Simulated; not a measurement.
**Bands by layer and vacuum level of bilayer GaS**

Aim: the bands that angle-resolved photoemission would see on bilayer GaS, and the vacuum level.

Program: an electronic-structure code. Level of theory: DFT, PBE, plane-wave PAW, default files, scalar-relativistic. Results are calculated unless marked as measured.

## 1. The starting structure

The structure is hexagonal, space group P6_3/mmc (No. 194). Conventional cell: a = 3.585 Å, b = 3.585 Å, c = 15.500 Å, α = 90.00°, β = 90.00°, γ = 120.00°. Ga has 3 S at 2.34 Å and 1 Ga at 2.48 Å nearest. Nearest to S lie 3 Ga at 2.34 Å. Farther neighbours and most contacts between anions are not listed.

## 2. The crystal that the slab is cut from

The crystal itself, as given and without relaxation, is the reference for what the surface changes.

File input.yaml:

```yaml
crystal:
  lattice:
    - [3.585, 0.0, 0.0]
    - [-1.7925, 3.1047010726, 0.0]
    - [0.0, 0.0, 15.5]
  atoms:
    - { symbol: Ga, position: [0.6666666667, 0.3333333333, 0.83] }
    - { symbol: Ga, position: [0.3333333333, 0.6666666667, 0.33] }
    - { symbol: Ga, position: [0.6666666667, 0.3333333333, 0.67] }
    - { symbol: Ga, position: [0.3333333333, 0.6666666667, 0.17] }
    - { symbol: S, position: [0.6666666667, 0.3333333333, 0.4] }
    - { symbol: S, position: [0.3333333333, 0.6666666667, 0.9] }
    - { symbol: S, position: [0.6666666667, 0.3333333333, 0.1] }
    - { symbol: S, position: [0.3333333333, 0.6666666667, 0.6] }
kpoints:
  mp_grid: { grid: [12, 12, 2] }
scf:
  occupations: { method: fermi_dirac, width: 0.02 }
  n_extra_bands: 12
hamiltonian:
  xc: pbe
  pseudopotentials: { kind: paw }
output:
  forces: true
  stress: true
  efg: { contact_densities: true }
  dos:
    projected: true
    de: 0.05
    e_range: [-30, 12]
    nscf_kmesh: { grid: [12, 12, 4] }
```

On the command line:

```bash
$ dft run input.yaml --threads 4 --pin off --max-ram 8192MiB --backend cpu --events-out ev --progress --plain --runs-dir out
```

Numbers of over 12 decimals in the logs are rounded to 6 here.

The program printed:

```text
scf.n_extra_bands = 12 over 38 filled bands (N_el = 76.0): the run solves 50 bands
Engine: dft, x86_64-unknown-linux-gnu
Pseudopotentials: kind: paw
Pseudopotential: Ga, paw, valence charge 13, recommended cutoff 420 eV (normal), Ga.paw
Pseudopotential: S, paw, valence charge 6, recommended cutoff 420 eV (normal), S.paw
Functional definition: PBE
  parameter kappa = 0.804
  parameter beta = 0.066725
  exchange = pbe_x(kappa = kappa, mu = beta*pi^2/3)
  correlation = pbe_c(beta = beta)
Crystal: 8 atoms, lattice volume = 172.520 Å³
Basis set: ecut = 420 eV, 3333 PW (Γ), exchange–correlation on 48×48×216 points (8 copies of the dense FFT grid, shifted against one another)
Bands: 50, of which v1, the nominal top of the filled ones, is band 38 counted from 1 (37 counted from 0)
Symmetry: 24 space group operations
Space group: P63/mmc (ITA 194), of the structure as read, at distance tolerance 5.6e-5 Å
k-points: 38 of 288
Non-local potential: Ga, projectors of the file, l = 0: 2, l = 1: 2, l = 2: 3, l = 3: 1
Non-local potential: S, projectors of the file, l = 0: 2, l = 1: 2, l = 2: 2
PAW form: soft (Blöchl's): semilocal exchange-correlation on the pseudo side does not see the compensation charge
PAW one-centre angular grid: Ga, 590 points (default); XC on 64 Gauss nodes
PAW one-centre angular grid: S, 110 points (default); XC on 64 Gauss nodes
Initial density: superposition of atomic densities (neutral atoms: chi_scale 0, normalization atom), corrected by the library's trained network
Initial wavefunctions: pseudopotential atomic-orbital guess
Functional: x = pbe(κ = 0.804, μ = 0.219515), c = pbe(β = 0.066725)
SCF iter   1: F=—  HF=-18745.469808 eV  |F-HF|=—  |Δ(HF+E_count)|=         —  Δρ=1.30e-3  dr2=2.63e-3  ethr=1.77e-3  ⟨swp⟩=6.0  Hψ=7330  notcnv=0  defer=4
preconditioner: auto → Resta (q_TF=auto, 2.380 Å⁻¹)  ε∞=3.7  [insulator: Δε(μ)=1.568 eV  Ē_g=14.960 eV  σ=0.020 eV  W_gap=1.00  n_scr=52 (ndim 8)  ℏωp=24.6 eV  f_vac=0.035  D(μ)=0.00/eV (n_scr^D=0)  ε∞_Penn≈3.7]
SCF iter   2: F=—  HF=-18745.469359 eV  |F-HF|=—  |Δ(HF+E_count)|=   4.49e-4  Δρ=6.86e-4  dr2=5.77e-4  ethr=3.46e-6  ⟨swp⟩=2.1  Hψ=3687  notcnv=0  defer=127
SCF iter   3: F=—  HF=-18745.469750 eV  |F-HF|=—  |Δ(HF+E_count)|=   3.91e-4  Δρ=2.20e-4  dr2=5.91e-5  ethr=7.59e-7  ⟨swp⟩=2.0  Hψ=3068  notcnv=0  defer=127
SCF iter   4: F=—  HF=-18745.469834 eV  |F-HF|=—  |Δ(HF+E_count)|=   8.39e-5  Δρ=7.78e-5  dr2=8.29e-6  ethr=7.78e-8  ⟨swp⟩=2.0  Hψ=3058  notcnv=0  defer=127
SCF iter   5: F=—  HF=-18745.469842 eV  |F-HF|=—  |Δ(HF+E_count)|=   8.04e-6  Δρ=2.66e-5  dr2=1.45e-6  ethr=1.09e-8  ⟨swp⟩=2.0  Hψ=2917  notcnv=0  defer=127
SCF iter   6: F=—  HF=-18745.469844 eV  |F-HF|=—  |Δ(HF+E_count)|=   2.09e-6  Δρ=7.66e-6  dr2=1.39e-7  ethr=1.90e-9  ⟨swp⟩=2.0  Hψ=2246  notcnv=0  defer=127
SCF iter   7: F=-18745.469844 eV  HF=-18745.469844 eV  |F-HF|=2.98e-10  |Δ(HF+E_count)|=   1.65e-7  Δρ=1.97e-6  dr2=1.62e-8  ethr=1.32e-10  ⟨swp⟩=8.8  Hψ=7824  notcnv=0
SCF 1 converged in 7 iterations: F = -18745.469844 eV  dr2 = 1.62e-8
  greatest PAW one-centre occupation: 0.995 electrons in one spin orbital (limit 2), on the Ga atom at site 3 (counted from 0), in its partial waves of l = 2
NSCF: frozen V_eff on 57 k-points
SCF converged after 7 iterations
Free energy (F): -18745.469844 eV
Harris-Foulkes:  -18745.469844 eV  (|F-HF|=2.98e-10)
Internal energy: -18745.469844 eV  (E = F + TS)
E sigma→0 (E₀):  -18745.469844 eV
Fermi energy:    7.129678 eV
--- Per-component energies (eV) ---
  E_band       = -315.458965
  E_kinetic    = 888.849366
  E_local      = -9991.922463  (includes V_loc(G=0)·N_el)
  E_nonlocal   = 1815.484886
  E_hartree    = 4610.384571
  E_xc         = -663.661030
  E_vxc        = -580.183761  (∫ρ·V_xc dr)
  E_paw        = -10358.831952  (= ΣΔE_a)
  E_vpaw       = -1668.452090  (= ΣTr[D̂ρ^β])
  E_aug_tail   = -0.000440  (compensation charges beyond the density's cutoff)
  E_ewald      = -5045.772784
  E_smearing   = -0.000000  (= −TS)
  E_closure    = 0.000000  (closes the sum)
  Σ components = -18745.469844   (vs F -18745.469844, Δ=0.00e0)
--- Forces (eV/Å), atoms counted from 1 ---
  atom   1  Ga    -0.00000000     0.00000000    -0.23924538
  atom   2  Ga     0.00000000    -0.00000000    -0.23924538
  atom   3  Ga    -0.00000000     0.00000000     0.23924538
  atom   4  Ga     0.00000000    -0.00000000     0.23924538
  atom   5  S      0.00000000     0.00000000     0.03216152
  atom   6  S      0.00000000    -0.00000000     0.03216152
  atom   7  S     -0.00000000     0.00000000    -0.03216152
  atom   8  S     -0.00000000    -0.00000000    -0.03216152
  max |Σ_I F_I| component: 5.55e-17 eV/Å
--- Stress (GPa, compression-positive) ---
        2.487909       0.000000       0.000000
        0.000000       2.487909       0.000000
        0.000000       0.000000       1.506089
  P = ⅓ Tr σ = 2.1606 GPa (21.606 kbar)
--- PAW observables at the nuclei: V_zz in 10²¹ V/m², potentials from the cell's mean, atoms counted from 1 ---
  atom   1  Ga V_zz =    -7.392681   η = 0.0000   by run symmetry: allowed
            electrostatic potential = -4129.091240 V   contact ρ = 187417.846672 e/Å³
  atom   2  Ga V_zz =    -7.392681   η = 0.0000   by run symmetry: allowed
            electrostatic potential = -4129.091240 V   contact ρ = 187417.846672 e/Å³
  atom   3  Ga V_zz =    -7.392681   η = 0.0000   by run symmetry: allowed
            electrostatic potential = -4129.091240 V   contact ρ = 187417.846672 e/Å³
  atom   4  Ga V_zz =    -7.392681   η = 0.0000   by run symmetry: allowed
            electrostatic potential = -4129.091240 V   contact ρ = 187417.846672 e/Å³
  atom   5  S  V_zz =    -5.618927   η = 0.0000   by run symmetry: allowed
            electrostatic potential = -1632.523565 V   contact ρ = 19769.466391 e/Å³
  atom   6  S  V_zz =    -5.618927   η = 0.0000   by run symmetry: allowed
            electrostatic potential = -1632.523565 V   contact ρ = 19769.466391 e/Å³
  atom   7  S  V_zz =    -5.618927   η = 0.0000   by run symmetry: allowed
            electrostatic potential = -1632.523565 V   contact ρ = 19769.466391 e/Å³
  atom   8  S  V_zz =    -5.618927   η = 0.0000   by run symmetry: allowed
            electrostatic potential = -1632.523565 V   contact ρ = 19769.466391 e/Å³
--- Band table (eV; the first three rows and the last of 38) ---
  k-point 0: bands = [... 34 lower, 4.9008, 4.9241, 4.9241, 6.3503, 7.9944, 8.6933, 9.1905, 9.3995, ... 8 higher]
  k-point 1: bands = [... 34 lower, 4.8940, 4.8940, 5.6242, 5.6242, 8.4348, 8.4348, 9.2769, 9.2769, ... 8 higher]
  k-point 2: bands = [... 34 lower, 4.7234, 4.8292, 5.1342, 6.3063, 8.4434, 9.0118, 9.5716, 9.7765, ... 8 higher]
  k-point 37: bands = [... 34 lower, 3.8017, 3.8017, 4.5159, 4.5159, 8.3510, 8.3510, 9.4104, 9.4104, ... 8 higher]
```

It took 6.9 s on 4 threads of INTEL XEON PLATINUM 8581C at 2.10GHz (Emerald Rapids), shared host; peak memory 0.75 GiB.

The column dr2 measures how far the density is from self-consistency, as an energy; F and HF (Harris–Foulkes) agree once it is small.

This step gave:

- free energy: -18745.4698 eV
- Fermi energy: 7.130 eV
- symmetry operations: 24
- pressure: 2.161 GPa
- gap on the k-mesh: 1.577 eV
- zero of energy: valence-band maximum
- share of occupied states in no projected shell: 0.0032 of the occupied states in the window

Maxima picked by a test of local sharpness, so broad peaks and shoulders can be missing; peaks within 0.45 eV of a curve's cut are left out. Valence peaks, by row:

| photon energy (eV) | binding energy (eV) | height (% of the maximum within 13 eV) | main shell | its share (%) |
| --- | --- | --- | --- | --- |
| 21.2 | 6.522 | 31.21 | S 3p | 87.26 |
| 21.2 | 4.022 | 58.17 | S 3p | 88.11 |
| 21.2 | 2.522 | 100 | S 3p | 93.69 |
| 60 | 14.77 | 1342 | Ga 3d | 99.3 |
| 60 | 6.572 | 31.8 | S 3p | 55.94 |
| 60 | 4.072 | 40.67 | S 3p | 82.97 |
| 60 | 2.522 | 68.24 | S 3p | 90.52 |
| 100 | 14.77 | 1494 | Ga 3d | 99.59 |
| 100 | 6.572 | 23.87 | S 3p | 54.78 |
| 100 | 4.072 | 30.69 | S 3p | 80.82 |
| 100 | 2.522 | 51.28 | S 3p | 88.56 |
| 1487 | 14.77 | 913.7 | Ga 3d | 98.27 |
| 1487 | 12.52 | 100 | S 3s | 52.74 |
| 1487 | 6.572 | 40.08 | Ga 4s | 46.38 |
| 1487 | 4.072 | 30.99 | S 3p | 52.57 |
| 1487 | 2.522 | 41.77 | S 3p | 71.4 |
| 5950 | 14.77 | 228.8 | Ga 3d | 89.51 |
| 5950 | 12.47 | 100 | S 3s | 80.71 |
| 5950 | 6.572 | 65.3 | Ga 4s | 71.5 |
| 5950 | 4.122 | 28.04 | Ga 4s | 34.15 |
| 5950 | 2.572 | 27.31 | S 3p | 47.33 |

Recipe: projected DOS times atomic cross section and asymmetry factor (unpolarised light, 54.7° from the beam), occupied states only, Fermi edge at 300 K, a Lorentzian width of 0.2 eV growing by 0.03 eV per eV of binding energy, and a resolution of 0.35 eV. Curves are cut 10 eV under the photon energy, above any shell that the free atom's threshold puts out of reach, or at the lower edge of the window: 11.2 eV at 21.2 eV, 16.6 eV at 60 eV, 16.6 eV at 100 eV, 16.6 eV at 1486.7 eV and 16.6 eV at 5950 eV. Matrix elements of the solid and inelastic losses aren't modelled, nor non-dipole terms, which matter above 3 keV.

Share of each shell in the spectrum's area (%), by photon energy:

| shell | 21.2 eV | 60 eV | 100 eV | 1486.7 eV | 5950 eV |
| --- | --- | --- | --- | --- | --- |
| Ga 4s | 0.2 | 0.8 | 0.5 | 3.5 | 19.6 |
| Ga 4p | 9.1 | 0.3 | 0.2 | 2.0 | 4.6 |
| Ga 3d | 0.0 | 86.1 | 90.7 | 79.6 | 40.5 |
| S 3s | 0.0 | 3.6 | 2.2 | 8.7 | 29.4 |
| S 3p | 90.7 | 9.3 | 6.4 | 6.1 | 5.9 |

Cross sections used, in Mb an electron:

| shell | 21.2 eV | 60 eV | 100 eV | 1486.7 eV | 5950 eV |
| --- | --- | --- | --- | --- | --- |
| Ga 4s | 0.0091 | 0.060 | 0.038 | 5.8e-4 | 3.3e-5 |
| Ga 4p | 0.35 | 0.013 | 0.0097 | 2.1e-4 | 5.0e-6 |
| Ga 3d | - | 0.76 | 0.81 | 0.0015 | 7.6e-6 |
| S 3s | - | 0.19 | 0.12 | 9.8e-4 | 3.4e-5 |
| S 3p | 1.1 | 0.18 | 0.13 | 2.5e-4 | 2.5e-6 |

[end of part 1 of 4]

[Logs are printed without paths, hosts, clocks, repeated set-up lines and the standing remarks that a program may print on its own settings, such as how far it seeks lower states.]

[Hosts, paths, dates, database ids (printed as entryN), source tags and the programs' standing remarks are cut or masked in the printed files.]

[Maps of the electrostatic potential energy from the program leave out the sawtooth potential of an applied field or a dipole correction, so their vacuum need not be flat; work functions include it.]
